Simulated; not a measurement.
# CoPtO2 (R-3m): phonon-mediated transition temperature, part 2 of 2

Each step names its level of theory.

So far, coupling constant λ: step 2 (electron–phonon run: PBEsol at its own relaxed cell) 0.0643; step 3 (resistivity: PseudoDojo files, PBE PseudoDojo norm-conserving) 0.0623. Also log mean phonon energy ħω_log (meV): step 2 16.9; step 3 15.9.

## (4) Resistivity: finite displacements

Finite displacements in a supercell are the other road to force constants and couplings; here with the base functional.

This step: DFT PBE, scalar-relativistic, plane waves, PAW; PAW set soft_1.

The input, input.yaml:

```yaml
crystal:
  lattice:
    - [1.4266996103, 0.823705404, 5.973014243]
    - [-1.4266996103, 0.823705404, 5.973014243]
    - [0.0, -1.6474108081, 5.973014243]
  atoms:
    - { symbol: Co, position: [0.5, 0.5, 0.5] }
    - { symbol: Pt, position: [0.0, 0.0, 0.0] }
    - { symbol: O, position: [0.8876484033, 0.8876484033, 0.8876484033] }
    - { symbol: O, position: [0.1123515967, 0.1123515967, 0.1123515967] }
kpoints:
  mp_grid: { grid: [12, 12, 12] }
hamiltonian:
  xc: pbe
  pseudopotentials: { kind: paw, paw: { folder: soft_1 } }
scf:
  occupations: { method: methfessel_paxton, width: 0.2 }
output:
  eigenvalues: true
phonons:
  method: fd
  supercell: [3, 3, 3]
  temperatures: { t_max: 1000, t_step: 50 }
  qpath:
    path:
      - [[0.0, 0.0, 0.0], [0.5, 0.5, 0.5]]
      - [[0.5, 0.0, 0.0], [0.0, 0.0, 0.0]]
    npoints: 6
  electrical_resistivity:
    mesh: [18, 18, 18]
    temperatures: [20.0, 50.0, 80.0, 100.0, 150.0, 200.0, 273.0, 300.0, 400.0, 500.0, 600.0, 800.0]
  superconductivity: { mesh: [18, 18, 18], eliashberg_equations: false }
```

Command:

```
dft run input.yaml --threads 16 --pin off --max-ram 92160MiB --backend cuda --events-out ev --progress --plain --runs-dir out --max-vram 78GiB
```

Numbers of over 12 decimals in the logs are rounded to 6 here.

The log of the run:

```text
[...]
Crystal: 108 atoms, lattice volume = 1137.138 Å³
Basis set: ecut = 420 eV, 22223 PW (Γ), exchange–correlation on 250×250×250 points (8 copies of the dense FFT grid, shifted against one another)
Bands: 783, of which v1, the nominal top of the filled ones, is band 635 counted from 1 (634 counted from 0)
Symmetry: 324 space group operations
k-points: 13 of 64
[...]
SCF iter   1: F=—  HF=-507171.278388 eV  |F-HF|=—  |Δ(HF+E_count)|=         —  Δρ=7.40e-8  dr2=3.16e-11  ethr=1.00e-12  ⟨swp⟩=3.0  Hψ=25534  notcnv=0
[...]
SCF iter   2: F=-507171.278388 eV  HF=-507171.278388 eV  |F-HF|=1.16e-10  |Δ(HF+E_count)|=    0.00e0  S|Δr|=    0.00e0  Δρ=4.43e-8  dr2=1.53e-11  ethr=1.00e-12  ⟨swp⟩=3.0  Hψ=25502  notcnv=0
SCF 1 converged in 2 iterations: F = -507171.278388 eV  dr2 = 1.53e-11
[...]
concurrent solve slots: 12 of 16 are kept, ahead of what memory takes: no pass of the eigensolver takes more rounds on 12
[...]
Symmetry: 2 space group operations
k-points: 24 of 64 (time reversal used)
[...]
iter 1 solved again at ethr=7.08e-9 eV; its pass at ethr=3.10e-3 eV (dr2=8.98e-5 eV) is discarded
[...]
SCF iter  13: F=-507171.278335 eV  HF=-507171.278335 eV  |F-HF|=0.00e0  |Δ(HF+E_count)|=  1.16e-10  S|Δr|=    0.00e0  Δρ=5.34e-9  dr2=1.25e-12  ethr=1.00e-12  ⟨swp⟩=4.0  Hψ=63420  notcnv=0
SCF 2 converged in 13 iterations: F = -507171.278335 eV  dr2 = 1.25e-12
[...]
SCF iter  13: F=-507171.278329 eV  HF=-507171.278329 eV  |F-HF|=5.82e-11  |Δ(HF+E_count)|=  1.16e-10  S|Δr|=    0.00e0  Δρ=1.08e-8  dr2=4.42e-12  ethr=1.00e-12  ⟨swp⟩=4.0  Hψ=64044  notcnv=0
SCF 3 converged in 13 iterations: F = -507171.278329 eV  dr2 = 4.42e-12
[...]
SCF 4 converged in 12 iterations: F = -507171.278330 eV  dr2 = 2.08e-12
[...]
SCF 5 converged in 14 iterations: F = -507171.278299 eV  dr2 = 2.01e-12
[...]
SCF 6 converged in 11 iterations: F = -507171.278299 eV  dr2 = 1.52e-12
[...]
SCF 7 converged in 14 iterations: F = -18784.121422 eV  dr2 = 1.29e-11
[...]
SCF converged after 2 iterations
[...]
--- Electrical resistivity: potentials and phonons of a 3×3×3 supercell ---
[...]
at the Fermi level of each mesh (of a tensor a third of its trace):
[...]
18×18×18                     0.1947              4.1099    0.0636    0.0643          15.746
          9×9×9                     0.3559              3.1797    0.0491    0.0608          18.896
  resistivity on the deck's mesh, µΩ·cm:
[...]
20.00     8.1569e-2              no     1.6021e-3     1.6021e-3     2.4150e-1       1.6428e-1         8.7209e-2
     50.00      2.9949e0              no     1.7941e-1     1.7941e-1      8.6260e0        4.2803e0          3.0402e0
     80.00      8.8472e0              no     6.0271e-1     6.0271e-1      2.5336e1        1.1171e1          8.9383e0
    100.00      1.3057e1              no     9.0056e-1     9.0056e-1      3.7369e1        1.6032e1          1.3167e1
    150.00      2.3517e1              no      1.6282e0      1.6282e0      6.7296e1        2.8047e1          2.3625e1
    200.00      3.3600e1              no      2.3404e0      2.3404e0      9.6120e1        3.9459e1          3.3654e1
    273.00      4.7354e1              no      3.3698e0      3.3698e0      1.3532e2        5.5365e1          4.7285e1
    300.00      5.2122e1              no      3.7497e0      3.7497e0      1.4887e2        6.1304e1          5.2001e1
    400.00      6.8384e1              no      5.1709e0      5.1709e0      1.9481e2        8.5261e1          6.8075e1
    500.00      8.2818e1              no      6.6729e0      6.6729e0      2.3511e2        1.1242e2          8.2295e1
    600.00      9.5539e1              no      8.1637e0      8.1637e0      2.7029e2        1.4110e2          9.4770e1
    800.00      1.1803e2              no      1.1312e1      1.1312e1      3.3148e2        1.9334e2          1.1673e2
[...]
vibrations of 27 cells: unjudged by the run; compare a larger repeat
[...]
--- Superconductivity: potentials and phonons of a 3×3×3 supercell ---
[...]
mesh         λ    ħω_log (meV)  μ* declared at (meV)
       18×18×18    0.0636          15.746               19.899
          9×9×9    0.0491          18.896               32.776
  λ by the species' shares of the modes' patterns: Co 0.0022, Pt 0.0587, O 0.0028
[...]
0.08          -             -             -             -             -             -              -
      0.10          -             -             -             -             -             -              -
      0.12          -             -             -             -             -             -              -
      0.13          -             -             -             -             -             -              -
      0.14          -             -             -             -             -             -              -
      0.16          -             -             -             -             -             -              -
      0.20          -             -             -             -             -             -              -
[...]
vibrations of 27 cells: unjudged by the run; compare a larger repeat
[...]
```

Elapsed: 3.5 min, on 1 × NVIDIA GB200 with 16 threads of Arm Neoverse V2, shared host; peak memory 11 GiB; 30 min of CPU time.

This step gave:

```yaml
volume_per_atom: 10.53 Å³/atom
zero_point_energy: 0.2938 eV/cell
highest_frequency_solved_or_plainly_interpolated: 674.3 cm⁻¹
debye_temperature_second_moment: 827 K
resistivity_at_300_k: 52.12 μΩ cm, mean of the axes
coupling_constant_lambda: 0.06365
density_of_states_at_the_fermi_level: 0.1947 states/eV a spin and cell
log_mean_phonon_energy_omega_log: 15.75 meV
transport_coupling_constant_lambda_tr: 0.08144, 0.08144, 0.0299 (xx, yy, zz)
drude_plasma_energy: 5.024, 5.024, 0.4277 eV (xx, yy, zz)
resistivity_times_mean_free_path: 17.37, 17.37, 827.9 × 10⁻¹⁶ Ω m² (xx, yy, zz)
second_moment_phonon_energy_omega: 19.90 meV
```

Transition temperatures:

```csv
μ*
0.08
0.1
0.12
0.13
0.14
0.16
0.2
```

The Eliashberg function α²F has structure finer than the step of the table below, so its rows give means over 2 meV, whole bins alone (the curve runs from 0.33 to 84.2 meV). Peaks (meV: height): α²F 14.9: 0.0857, 17.5: 0.0961; α²F tr 14.9: 0.108, 17.5: 0.0595.

Eliashberg function α²F against phonon energy; means over each step:

```csv
phonon energy (meV),α²F,α²F tr
2,1.8e-5,6.8e-7
4,1.2e-4,1.0e-4
6,4.3e-4,3.8e-4
8,0.00151,0.00149
10,0.00645,0.00756
12,0.0243,0.0308
14,0.0627,0.0757
16,0.0557,0.0515
18,0.0675,0.0451
20,0.0111,0.00974
22,2.0e-4,2.0e-4
24,2.0e-4,2.3e-4
26,2.0e-4,3.0e-4
28,2.3e-4,3.0e-4
30,3.1e-4,3.6e-4
32,0.00147,0.00146
34,0.00258,0.00290
36,0.00198,0.00266
38,0.00183,0.00271
40,3.7e-4,4.8e-4
42,3.0e-4,3.1e-4
44,3.0e-4,3.4e-4
46,4.0e-4,5.4e-4
48,7.3e-4,0.00103
50,3.8e-4,5.8e-4
52,3.7e-5,4.7e-5
54,0,0
56,0,0
58,0,1.3e-5
60,4.1e-4,5.6e-4
62,7.6e-4,0.00103
64,8.6e-4,0.00112
66,0.00114,0.00152
68,7.2e-4,9.3e-4
70,0.00170,0.00268
72,0.00113,0.00164
74,0.00158,0.00207
76,0.00305,0.00440
78,0.00453,0.00582
80,0.00279,0.00328
82,0.00580,0.00659
```

The Eliashberg function α²F has structure finer than the step of the table below, so its rows give means over 5 meV, whole bins alone (the curve runs from 0.33 to 84.2 meV). Peaks (meV: height): α²F 14.9: 0.0857, 17.5: 0.0961; Co 17.5: 0.0015, 34.0: 0.0022, 37.3: 0.0022, 47.9: 8.0e-4; Pt 14.9: 0.0838, 17.5: 0.0931; O 17.5: 0.0015, 70.4: 0.0027, 77.0: 0.0057, 82.9: 0.0107.

The Eliashberg function α²F by phonon energy; means over each step:

```csv
phonon energy (meV),α²F,Co,Pt,O
5,3.1e-4,4.4e-5,2.4e-4,1.8e-5
10,0.00942,3.3e-4,0.00880,3.1e-4
15,0.0574,7.2e-4,0.0558,9.1e-4
20,0.0248,3.3e-4,0.0240,4.0e-4
25,2.0e-4,1.3e-4,0,3.5e-5
30,5.5e-4,4.3e-4,4.6e-6,1.4e-4
35,0.00229,0.00180,1.8e-4,3.1e-4
40,7.3e-4,6.1e-4,1.6e-5,7.7e-5
45,3.8e-4,3.1e-4,0,3.8e-5
50,3.9e-4,3.3e-4,0,2.8e-5
55,0,0,0,0
60,3.9e-4,4.8e-5,0,3.6e-4
65,9.9e-4,1.0e-4,0,9.1e-4
70,0.00119,1.1e-4,0,0.00108
75,0.00256,2.7e-4,1.2e-5,0.00229
80,0.00379,2.4e-4,1.3e-5,0.00355
```

## (5) Summary of results

```json
{
  "meshes": "supercell 3×3×3, k 12×12×12, scattering 18×18×18",
  "coupling constant λ": "0.0636",
  "log mean phonon energy ħω_log": "15.8 meV"
}
```

In words: In the last run (PBE, finite displacements, supercell 3×3×3, k 12×12×12, scattering 18×18×18), with λ = 0.064 and ħω_log = 15.8 meV, Tc at μ* = 0.13 is under 1 mK by the formulas. In that run Allen and Dynes's formula gives no transition above 0.05 K at μ* = 0.10 or more. By the run's own test λ is not converged in the fine mesh: it moves by 23 % between the two finest. The run's transport test calls it not converged in the mesh; ρ(300 K) moves by 73 % in the component that moves most. The runs are not spin-polarised; where the real material orders magnetically, these values do not describe it. Over the runs, λ takes the values 0.0643, 0.0623 and 0.0636, in the order shown. No spin–orbit coupling, which matters for Pt. μ* is a typed number, phonons are harmonic, and spin fluctuations are left out; with λ this near or under μ*(1 + 0.62 λ), the formulas give Tc only to its order of magnitude, or none.

[Logs are printed without paths, hosts, clocks, repeated set-up lines and the standing remarks that a program may print on its own settings, such as how far it seeks lower states.]

[Hosts, paths, dates, database ids (printed as entryN), source tags and the programs' standing remarks are cut or masked in the printed files.]
